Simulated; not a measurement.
# Preparing CaAl2SiO6 (C2) as a host crystal, part 2 of 4

Aim: the runs on the perfect crystal CaAl2SiO6 (C2) that a defect calculation needs first.

Plane-wave PAW DFT, PBEsol; relaxation of the host's cell and atoms; PAW set soft_1 (the session's first sound run).

So far: Set-up; Host cell relaxation.

## 3. Dielectric tensors of the host

The response to a uniform electric field gives the electronic dielectric tensor.

This step: plane-wave PAW DFPT, PBEsol; dielectric tensors, Born charges and zone-centre modes of the host; PAW set soft_1.

Contents of eps/input.yaml:

```yaml
crystal:
  lattice:
    - [4.8125973616, -4.3113314834, 0.0068615684]
    - [4.8125973616, 4.3113314834, 0.0068615684]
    - [-1.4568410419, 0.0, 5.072811741]
  atoms:
    - { symbol: Ca, position: [0.3118398546, 0.6881601454, 0.0] }
    - { symbol: Ca, position: [0.6880770581, 0.3119229419, 0.5] }
    - { symbol: Al, position: [0.3848771246, 0.1853066669, 0.96238049] }
    - { symbol: Al, position: [0.8146933331, 0.6151228754, 0.03761951] }
    - { symbol: Al, position: [0.9112236237, 0.0887763763, 0.0] }
    - { symbol: Al, position: [0.0898031068, 0.9101968932, 0.5] }
    - { symbol: Si, position: [0.6130533011, 0.8055639368, 0.5329712855] }
    - { symbol: Si, position: [0.1944360632, 0.3869466989, 0.4670287145] }
    - { symbol: O, position: [0.1788532455, 0.0118181965, 0.863368191] }
    - { symbol: O, position: [0.6437688049, 0.1002924557, 0.0750292823] }
    - { symbol: O, position: [0.3732243045, 0.3429620597, 0.7238749401] }
    - { symbol: O, position: [0.9881818035, 0.8211467545, 0.136631809] }
    - { symbol: O, position: [0.8997075443, 0.3562311951, 0.9249707177] }
    - { symbol: O, position: [0.6570379403, 0.6267756955, 0.2761250599] }
    - { symbol: O, position: [0.8049743813, 0.9696755135, 0.6175136141] }
    - { symbol: O, position: [0.3733509694, 0.9048606044, 0.4438349097] }
    - { symbol: O, position: [0.6187650259, 0.6713323669, 0.7643368684] }
    - { symbol: O, position: [0.0303244865, 0.1950256187, 0.3824863859] }
    - { symbol: O, position: [0.0951393956, 0.6266490306, 0.5561650903] }
    - { symbol: O, position: [0.3286676331, 0.3812349741, 0.2356631316] }
basis:
  ecutwfc: 420
hamiltonian:
  xc: pbesol
  pseudopotentials: { kind: paw, paw: { folder: soft_1 }, xc_functional: pbe }
kpoints:
  mp_grid: { grid: [4, 4, 5] }
scf:
  occupations: { method: fixed }
  max_iter: 100
phonons:
  method: dfpt
  dielectric: true
  rigid_motions: translations
```

On the command line:

```console
dft run input.yaml --threads 4 --pin off --max-ram 15073MiB --backend cpu --events-out ev --progress --plain --runs-dir out
```

Numbers of over 12 decimals in the logs are rounded to 6 here.

Output:

```text
[...]
Crystal: 20 atoms, lattice volume = 210.595 Å³
Basis set: ecut = 420 eV, 4125 PW (Γ), exchange–correlation on 90×90×72 points (8 copies of the dense FFT grid, shifted against one another)
Bands: 76, of which v1, the nominal top of the filled ones, is band 56 counted from 1 (55 counted from 0)
Symmetry: 2 space group operations
k-points: 42 of 80 (irreducible under 1 space group operation, time reversal used)
[...]
SCF iter   1: F=—  HF=-13698.702421 eV  |F-HF|=—  |Δ(HF+E_count)|=         —  Δρ=9.19e-2  dr2=2.59e1  ethr=3.10e-3  ⟨swp⟩=7.4  Hψ=13162  notcnv=0  defer=679
[...]
SCF iter  14: F=-13689.798292 eV  HF=-13689.798292 eV  |F-HF|=1.82e-12  |Δ(HF+E_count)|=  1.82e-11  Δρ=6.83e-8  dr2=8.38e-12  ethr=1.00e-12  ⟨swp⟩=20.7  Hψ=27459  notcnv=0
SCF 1 converged in 14 iterations: F = -13689.798292 eV  dr2 = 8.38e-12
[...]
NSCF: frozen V_eff on 7 k-points
DFPT response loops at Γ: preconditioner auto → Resta (q_TF=auto, 2.456 Å⁻¹)  ε∞=3.6 (no band partly filled); β = 1.00, the filter's whole step (`scf.mixing.beta` (0.50) is not read by the response loops at its default; [...]
SCF converged after 14 iterations
Free energy (F): -13689.798292 eV
[...]
Internal energy: -13689.798292 eV  (E = F + TS)
E sigma→0 (E₀):  -13689.798292 eV
Fermi energy:    6.660268 eV
[...]
--- Band table (eV; the first three rows and the last of 42) ---
[...]
[... further k-points left out ...]
--- Phonons (Γ-DFPT): 36 representative perturbations + reference, on 42 of 80 k-points (Σ response iterations 144) ---
  k mesh reduced under 1 symmetry operation, with k and −k counted as one. Each operation leaves every solved perturbation unchanged. A smaller set is not considered because the run solves the response to a homogeneous field
  ASR residual: 3.605e-4 → 0.000e0 eV/Å²; symmetrization residual: 3.307e-6 eV/Å²
  ASR residual per site (eV/Å²): 2.66e-5 3.30e-5 2.86e-5 2.86e-5 4.86e-5 3.60e-4 2.01e-5 2.01e-5 5.37e-5 6.99e-5 2.17e-5 5.37e-5 6.99e-5 2.17e-5 5.19e-5 5.69e-5 2.02e-5 5.19e-5 5.69e-5 2.02e-5
  Γ frequencies (cm⁻¹): 0.00 0.00 0.00 132.27 150.85 158.90 187.19 192.15 194.44 202.63 206.06 234.70 237.99 249.76 256.09 277.45 282.42 284.08 286.57 300.03 303.12 316.04 325.81 337.52 349.04 352.85 360.67 365.50 376.47 388.82 399.77 405.30 409.51 429.06 [...]
  ε∞ (high-frequency dielectric tensor):
        3.173033    -0.000000     0.048477
       -0.000000     3.190242    -0.000000
        0.048477    -0.000000     3.265569
  ε⁰ (static dielectric tensor: ions relaxed, cell fixed):
        9.519085    -0.000000    -0.014291
       -0.000000     8.937538    -0.000000
       -0.014291    -0.000000     9.959344
  ε⁰ − ε∞ (ionic part):
        6.346052    -0.000000    -0.062768
       -0.000000     5.747296    -0.000000
       -0.062768    -0.000000     6.693775
  softest optical mode at Γ: 132.27 cm⁻¹; the repairs (sum rule, projections) moved no ω² at Γ by more than (2.69 cm⁻¹)²
  Born effective charges Z* (e; rows j = field, columns β = displacement):
    site 0:
         2.30246   -0.00000    0.05356
        -0.00000    2.44269   -0.00000
         0.01428   -0.00000    2.58284
    site 1:
         2.26629   -0.00000    0.09019
        -0.00000    2.50996   -0.00000
         0.06784   -0.00000    2.54260
    site 2:
         2.57837   -0.20072    0.05284
         0.01628    2.68187    0.01525
         0.05496    0.02716    2.84393
    site 3:
         2.57837    0.20072    0.05284
        -0.01628    2.68187   -0.01525
         0.05496   -0.02716    2.84393
    site 4:
         3.02016   -0.00000    0.03883
         0.00000    3.08447   -0.00000
        -0.06422   -0.00000    3.04463
    site 5:
         3.19421    0.00000   -0.12962
         0.00000    3.17782   -0.00000
        -0.02523   -0.00000    2.98167
    site 6:
         3.18740   -0.17756    0.06425
        -0.07432    3.06129   -0.04975
         0.08174    0.01382    3.25460
    site 7:
         3.18740    0.17756    0.06425
         0.07432    3.06129    0.04975
         0.08174   -0.01382    3.25460
    site 8:
        -2.01246    0.17097   -0.08759
         0.06543   -1.84998   -0.12042
        -0.06041   -0.05140   -1.91970
    site 9:
        -1.82322    0.37740   -0.10341
         0.35328   -2.03400   -0.05690
        -0.10395   -0.09284   -1.90830
    site 10:
        -1.59584   -0.07477    0.10809
[...]
site 11:
[...]
site 12:
[...]
site 13:
[...]
site 14:
[...]
site 15:
[...]
site 16:
[...]
site 17:
[...]
site 18:
[...]
site 19:
[...]
Z* charge neutrality: 9.356e-6 e pre-enforcement
  k-mesh period / interband length: 26.4 Å / 1.24 Å = 21.23 at k = (0.0000, 0.0000, 0.0000), direct gap 4.683 eV — 14 or more, which is no proof of convergence
  optical modes at Γ without the LO–TO term, one row a degenerate level:
      ω (cm⁻¹)  modes    IR ((D/Å)²/amu)
[...]
optical modes at Γ + LO–TO along q̂ = [1.0000, 0.0000, 0.0000]:
      ω (cm⁻¹)  modes    IR ((D/Å)²/amu)
[...]
optical modes at Γ + LO–TO along q̂ = [0.0000, 1.0000, 0.0000]:
      ω (cm⁻¹)  modes    IR ((D/Å)²/amu)
[...]
optical modes at Γ + LO–TO along q̂ = [0.0000, 0.0000, 1.0000]:
      ω (cm⁻¹)  modes    IR ((D/Å)²/amu)
[...]
746.16      1             5.0619
        755.17      1            18.0894
        820.46      1            34.8789
        840.67      1             8.6066
        867.79      1             0.6531
        902.38      1             0.0033
        923.96      1             7.2709
        948.17      1             8.5219
        949.88      1            12.0709
        977.40      1             4.1869
        981.12      1            17.8593
       1026.68      1            70.9367
```

It took 21 min on 4 threads of Arm Neoverse V1, shared host; peak memory 2.9 GiB.

Electronic dielectric tensor:

```
3.17 0.00 0.05
0.00 3.19 0.00
0.05 0.00 3.27
```

Static dielectric tensor:

```
 9.52  0.00 -0.01
 0.00  8.94  0.00
-0.01  0.00  9.96
```

The principal values of the electronic dielectric tensor are 3.15, 3.19 and 3.29. The principal values of the static dielectric tensor are 8.94, 9.52 and 9.96.

## 4. Primitive cell on a dense mesh

A dense mesh gives the host's converged energy, against which the supercell's sampling is tested.

This step: plane-wave PAW DFT, PBEsol; single point of the host's primitive cell on a dense mesh; PAW set soft_1.

dense/input.yaml, as its differences from eps/input.yaml of step 3:

```diff
@@ -28,2 +28,3 @@
   ecutwfc: 420
+  xc_grid: 2
 hamiltonian:
@@ -32,9 +33,5 @@
 kpoints:
-  mp_grid: { grid: [4, 4, 5] }
+  mp_grid: { grid: [5, 5, 6] }
 scf:
-  occupations: { method: fixed }
-  max_iter: 100
-phonons:
-  method: dfpt
-  dielectric: true
-  rigid_motions: translations
+  occupations: { method: fermi_dirac, width: 0.01 }
+  max_iter: 80
```

Output:

```text
[...]
Crystal: 20 atoms, lattice volume = 210.595 Å³
Basis set: ecut = 420 eV, 4125 PW (Γ), exchange–correlation on 90×90×72 points (8 copies of the dense FFT grid, shifted against one another)
Bands: 76, of which v1, the nominal top of the filled ones, is band 56 counted from 1 (55 counted from 0)
Symmetry: 2 space group operations
[...]
k-points: 48 of 150 (time reversal used)
[...]
SCF iter   1: F=—  HF=-13698.701859 eV  |F-HF|=—  |Δ(HF+E_count)|=         —  Δρ=9.18e-2  dr2=2.63e1  ethr=3.10e-3  ⟨swp⟩=8.1  Hψ=18916  notcnv=0  defer=353
[...]
SCF iter  10: F=-13689.798355 eV  HF=-13689.798355 eV  |F-HF|=6.44e-9  |Δ(HF+E_count)|=   1.80e-7  Δρ=3.98e-6  dr2=3.11e-8  ethr=1.88e-10  ⟨swp⟩=13.9  Hψ=10077  notcnv=0
SCF 1 converged in 10 iterations: F = -13689.798355 eV  dr2 = 3.11e-8
[...]
SCF converged after 10 iterations
Free energy (F): -13689.798355 eV
[...]
Internal energy: -13689.798355 eV  (E = F + TS)
E sigma→0 (E₀):  -13689.798355 eV
Fermi energy:    8.990399 eV
[...]
```

The job ended after 27 s (4 threads; peak memory 0.93 GiB).

## 5. Self-consistent run

This step: plane-wave PAW DFT, PBEsol; single point of the defect-free supercell, a test of its k-points; PAW set soft_1.

System of this step: CaAl2SiO6 (C2). The structure is monoclinic, space group C2 (No. 5). Conventional cell: a = 9.625 Å, b = 8.623 Å, c = 5.278 Å, α = 90.00°, β = 105.94°, γ = 90.00°. Nearest to Ca lie 8 O at 2.37 to 2.53 Å. Nearest to Ca lie 8 O at 2.36 to 2.52 Å. Al has 4 O at 1.73 to 1.78 Å nearest. Al has 6 O at 1.84 to 2.01 Å nearest. Nearest to Al lie 6 O at 1.89 to 2.03 Å. Nearest to Si lie 4 O at 1.62 to 1.65 Å. Farther neighbours and most contacts between anions are not listed.

Contents of pristine.sampling/input.yaml:

```yaml
crystal:
  lattice:
    - [4.8125973616, -4.3113314834, 0.0068615684]
    - [4.8125973616, 4.3113314834, 0.0068615684]
    - [-2.9136820839, 0.0, 10.145623482]
  atoms:
    - { symbol: Ca, position: [0.3118398546, 0.6881601454, 0.0] }
    - { symbol: Ca, position: [0.6880770581, 0.3119229419, 0.25] }
    - { symbol: Al, position: [0.3848771246, 0.1853066669, 0.481190245] }
    - { symbol: Al, position: [0.8146933331, 0.6151228754, 0.018809755] }
    - { symbol: Al, position: [0.9112236237, 0.0887763763, 0.0] }
    - { symbol: Al, position: [0.0898031068, 0.9101968932, 0.25] }
    - { symbol: Si, position: [0.6130533011, 0.8055639368, 0.2664856427] }
    - { symbol: Si, position: [0.1944360632, 0.3869466989, 0.2335143572] }
    - { symbol: O, position: [0.1788532455, 0.0118181965, 0.4316840955] }
    - { symbol: O, position: [0.6437688049, 0.1002924557, 0.0375146412] }
    - { symbol: O, position: [0.3732243045, 0.3429620597, 0.36193747] }
    - { symbol: O, position: [0.9881818035, 0.8211467545, 0.0683159045] }
    - { symbol: O, position: [0.8997075443, 0.3562311951, 0.4624853588] }
    - { symbol: O, position: [0.6570379403, 0.6267756955, 0.13806253] }
    - { symbol: O, position: [0.8049743813, 0.9696755135, 0.3087568071] }
    - { symbol: O, position: [0.3733509694, 0.9048606044, 0.2219174548] }
    - { symbol: O, position: [0.6187650259, 0.6713323669, 0.3821684342] }
    - { symbol: O, position: [0.0303244865, 0.1950256187, 0.191243193] }
    - { symbol: O, position: [0.0951393956, 0.6266490306, 0.2780825452] }
    - { symbol: O, position: [0.3286676331, 0.3812349741, 0.1178315658] }
    - { symbol: Ca, position: [0.3118398546, 0.6881601454, 0.5] }
    - { symbol: Ca, position: [0.6880770581, 0.3119229419, 0.75] }
    - { symbol: Al, position: [0.3848771246, 0.1853066669, 0.981190245] }
    - { symbol: Al, position: [0.8146933331, 0.6151228754, 0.518809755] }
    - { symbol: Al, position: [0.9112236237, 0.0887763763, 0.5] }
    - { symbol: Al, position: [0.0898031068, 0.9101968932, 0.75] }
    - { symbol: Si, position: [0.6130533011, 0.8055639368, 0.7664856428] }
    - { symbol: Si, position: [0.1944360632, 0.3869466989, 0.7335143572] }
    - { symbol: O, position: [0.1788532455, 0.0118181965, 0.9316840955] }
    - { symbol: O, position: [0.6437688049, 0.1002924557, 0.5375146412] }
    - { symbol: O, position: [0.3732243045, 0.3429620597, 0.86193747] }
    - { symbol: O, position: [0.9881818035, 0.8211467545, 0.5683159045] }
    - { symbol: O, position: [0.8997075443, 0.3562311951, 0.9624853588] }
    - { symbol: O, position: [0.6570379403, 0.6267756955, 0.63806253] }
    - { symbol: O, position: [0.8049743813, 0.9696755135, 0.808756807] }
    - { symbol: O, position: [0.3733509694, 0.9048606044, 0.7219174548] }
    - { symbol: O, position: [0.6187650259, 0.6713323669, 0.8821684342] }
    - { symbol: O, position: [0.0303244865, 0.1950256187, 0.691243193] }
    - { symbol: O, position: [0.0951393956, 0.6266490306, 0.7780825452] }
    - { symbol: O, position: [0.3286676331, 0.3812349741, 0.6178315658] }
basis:
  ecutwfc: 420
  xc_grid: 2
hamiltonian:
  xc: pbesol
  pseudopotentials: { kind: paw, paw: { folder: soft_1 }, xc_functional: pbe }
kpoints:
  mp_grid: { grid: [1, 1, 1], shift: [0.25, 0.25, 0.25] }
scf:
  occupations: { method: fermi_dirac, width: 0.01 }
  max_iter: 80
```

Output:

```text
[...]
Crystal: 40 atoms, lattice volume = 421.189 Å³
Basis set: ecut = 420 eV, 8233 PW (Γ), exchange–correlation on 90×90×144 points (8 copies of the dense FFT grid, shifted against one another)
Bands: 152, of which v1, the nominal top of the filled ones, is band 112 counted from 1 (111 counted from 0)
Symmetry: 4 space group operations
[...]
k-points: 1
[...]
SCF iter   1: F=—  HF=-27397.329610 eV  |F-HF|=—  |Δ(HF+E_count)|=         —  Δρ=9.19e-2  dr2=5.21e1  ethr=3.10e-3  ⟨swp⟩=8.0  Hψ=770  notcnv=0  defer=18
[...]
SCF iter  10: F=-27379.511388 eV  HF=-27379.511388 eV  |F-HF|=1.43e-8  |Δ(HF+E_count)|=   3.61e-7  Δρ=3.94e-6  dr2=5.96e-8  ethr=1.88e-10  ⟨swp⟩=3.0  Hψ=257  notcnv=0
SCF 1 converged in 10 iterations: F = -27379.511388 eV  dr2 = 5.96e-8
[...]
SCF converged after 10 iterations
Free energy (F): -27379.511388 eV
[...]
Internal energy: -27379.511388 eV  (E = F + TS)
E sigma→0 (E₀):  -27379.511388 eV
Fermi energy:    9.536293 eV
[...]
```

It took 3.5 s on 4 threads; peak memory 0.65 GiB; 13 s of CPU time.

Numbers from this step:

- energy over dense mesh: 0.002133 eV/atom

(Continued in part 3 of 4.)

[Logs are printed without paths, hosts, clocks, repeated set-up lines and the standing remarks that a program may print on its own settings, such as how far it seeks lower states.]

[Hosts, paths, dates, database ids (printed as entryN), source tags and the programs' standing remarks are cut or masked in the printed files.]

[Runs of the host that timed out are not shown.]

[For some hosts the program warned that the k-mesh of the response run may be too coarse for force constants and the static dielectric constant; such warnings are not always shown.]
